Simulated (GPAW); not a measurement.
Consider Ag3SI (Pm-3m).

```xyz
5
Lattice="4.8900 0.0000 0.0000 0.0000 4.8900 0.0000 0.0000 0.0000 4.8900" Properties=species:S:1:pos:R:3 pbc="T T T"
I     0.0000    0.0000    0.0000
Ag    2.4450    0.0000    2.4450
Ag    0.0000    2.4450    2.4450
Ag    2.4450    2.4450    0.0000
S     2.4450    2.4450    2.4450
```

Absorber: atom 5, with 6 Ag at 2.44 Å (octahedral, site symmetry m-3m). Method: GPAW, LDA, full core hole (charged cell), 10-atom cell with 6.9 Å between holes, 5×5×5 k points, dipole transitions, Gaussian full width 0.9 eV up to 4 eV, rising linearly to 3.5 eV at 25 eV.

Question: Where do the maxima of the S K edge fall?

Main maxima up to 24 eV above the zero (height): 4.6 eV (2.58), 7.7 eV (0.93), 10.1 eV (1.00), 13.1 eV (1.22) and 22.8 eV (0.92). A K edge sees empty p states on the absorber. The total-energy difference plus the lowest empty eigenvalue puts the zero at 2473.86 eV. One term is added: -16.82 eV, since the hole is spin-paired here and a spin-polarised one costs that much less in the free atom (computed apart). The photon energy is then 2457.04 eV. The functional and the charged cell's background leave an error in such absolute values: in the free atom LDA prices this hole 9.1 eV below PBE (computed apart), and PBE is itself good to a few eV.

The S K spectrum (energy from the lowest empty level; intensity scaled to a mean of 1 over the first 20 eV):

| E (eV) | intensity |
| --- | --- |
| -2.0 | 0.00 |
| -1.4 | 0.00 |
| -0.8 | 0.00 |
| -0.2 | 0.00 |
| 0.4 | 0.04 |
| 1.0 | 0.15 |
| 1.6 | 0.48 |
| 2.2 | 1.18 |
| 2.8 | 1.84 |
| 3.4 | 2.22 |
| 4.0 | 2.49 |
| 4.6 | 2.58 |
| 5.2 | 1.82 |
| 5.8 | 0.66 |
| 6.4 | 0.53 |
| 7.0 | 0.77 |
| 7.6 | 0.92 |
| 8.2 | 0.89 |
| 8.8 | 0.89 |
| 9.4 | 0.95 |
| 10.0 | 1.00 |
| 10.6 | 0.97 |
| 11.2 | 0.92 |
| 11.8 | 0.99 |
| 12.4 | 1.14 |
| 13.0 | 1.22 |
| 13.6 | 1.18 |
| 14.2 | 1.07 |
| 14.8 | 0.91 |
| 15.4 | 0.73 |
| 16.0 | 0.60 |
| 16.6 | 0.55 |
| 17.2 | 0.57 |
| 17.8 | 0.62 |
| 18.4 | 0.69 |
| 19.0 | 0.74 |
| 19.6 | 0.79 |
| 20.2 | 0.83 |
| 20.8 | 0.87 |
| 21.4 | 0.90 |
| 22.0 | 0.92 |
| 22.6 | 0.92 |
| 23.2 | 0.92 |
| 23.8 | 0.91 |
| 24.4 | 0.90 |
| 25.0 | 0.88 |
| 25.6 | 0.85 |
| 26.2 | 0.83 |
| 26.8 | 0.81 |
| 27.4 | 0.80 |
| 28.0 | 0.80 |
| 28.6 | 0.83 |
| 29.2 | 0.86 |
| 29.8 | 0.90 |
| 30.4 | 0.93 |
| 31.0 | 0.96 |
| 31.6 | 0.99 |

The mesh is coarse (0.26 Å⁻¹ between points), so small maxima may be mesh ripples. The structure is a published determination, not relaxed.

Run times and hardware (GPAW, LDA, Ag3SI, cutoff 430 eV), all on 4 MPI ranks of Arm Neoverse V2, shared host:

| run | atoms | k-mesh | spectrum's k-mesh | empty bands | core hole | wall time |
| --- | --- | --- | --- | --- | --- | --- |
| SCF | 5 | 5×5×5 | – | – | – | 6.6 s |
| core-level spectrum | 10 | 4×4×4 | 5×5×5 | 142 | FCH | 1.8 min |

[Banner, clock and machine lines of the logs are left out without a mark of their own.]

[Logs are printed without paths, hosts, clocks, repeated set-up lines and the standing remarks that a program may print on its own settings, such as how far it seeks lower states.]

[Hosts, paths, dates, database ids (printed as entryN), source tags and the programs' standing remarks are cut or masked in the printed files.]

[Lists of maxima count a maximum above −3 eV only where it reaches 4 % of the highest in the window and stands out from its surroundings by 2 % of it (1.5 % where it reaches 55 %); shoulders and weaker maxima are passed over, and of the rest the first, up to two pre-edge ones and the few strongest are named.]
